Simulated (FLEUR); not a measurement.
Magnetic state of EuS from several starts. It takes space group Fm-3m (No. 225, cubic). Conventional cell: a = 5.957 Å, b = 5.957 Å, c = 5.957 Å, α = 90.00°, β = 90.00°, γ = 90.00°. Eu has 6 S at 2.98 Å nearest. S has 6 Eu at 2.98 Å nearest. Farther neighbours and most contacts between anions are not listed. The calculation used PBEsol with U = 6 eV on Eu f; all-electron FLAPW, Dirac cores, scalar-relativistic bands (and 1 further level or step) in FLEUR MaX-R8.1, with kmax 3.6 1/bohr, gmax 10.8 1/bohr, muffin tin radii Eu: 2.8, S: 2.17 bohr, lmax Eu: [10, 8], S: [8, 6], hist occupations, smearing width 0.05 eV, mixer Anderson, mixing 0.05, max iterations 130, stop 0.0001 me/bohr³, collinear spin, 6×6×6 k-mesh, double counting FLL, mesh matched on, seeded occupations whole cubic f orbitals, Hund's first rule, starting moments 7 0 μB in one of its runs. The lowest state found is ferromagnetic (initial ferro +), the largest site spin moment is 6.94 μB and the next finished state is antiferromagnetic, 6.25 meV a seeded atom higher. The orbital moment on the atom of largest spin, along its spin (spin–orbit run) is -0.0129 μB and the spin plus orbital moment is Eu 6.92 μB. It took 3 runs, 91 s in all on 4 MPI ranks of Arm Neoverse V2, shared host (the runs of this entry). The lowest state found is ferromagnetic, reached from the start ferro +, with moments up to 6.94 μB. The next finished state costs 6.3 meV a seeded atom. The database entry behind the starting cell differs from later determinations by our own check (0.1 to 0.3 % short, probably kX units). The run is spin-polarised, with a total moment of 7.00 μB a cell. Only 2 starts were tried; other patterns of signs, canted and longer-period orders were not.

```xyz
2
Lattice="0.0000 2.9785 2.9785 2.9785 0.0000 2.9785 2.9785 2.9785 0.0000" Properties=species:S:1:pos:R:3 pbc="T T T"
Eu    0.0000    0.0000    0.0000
S     2.9785    2.9785    2.9785
```

[Logs and program files are shortened in this print: banners, set-up blocks, solver, clock and traceback lines can be left out without a mark of their own.]

[Logs are printed without paths, hosts, clocks, repeated set-up lines and the standing remarks that a program may print on its own settings, such as how far it seeks lower states.]

[Hosts, paths, dates, database ids (printed as entryN), source tags and the programs' standing remarks are cut or masked in the printed files.]

[Where a cell is said to come from a database of computed structures, the database is the Materials Project.]
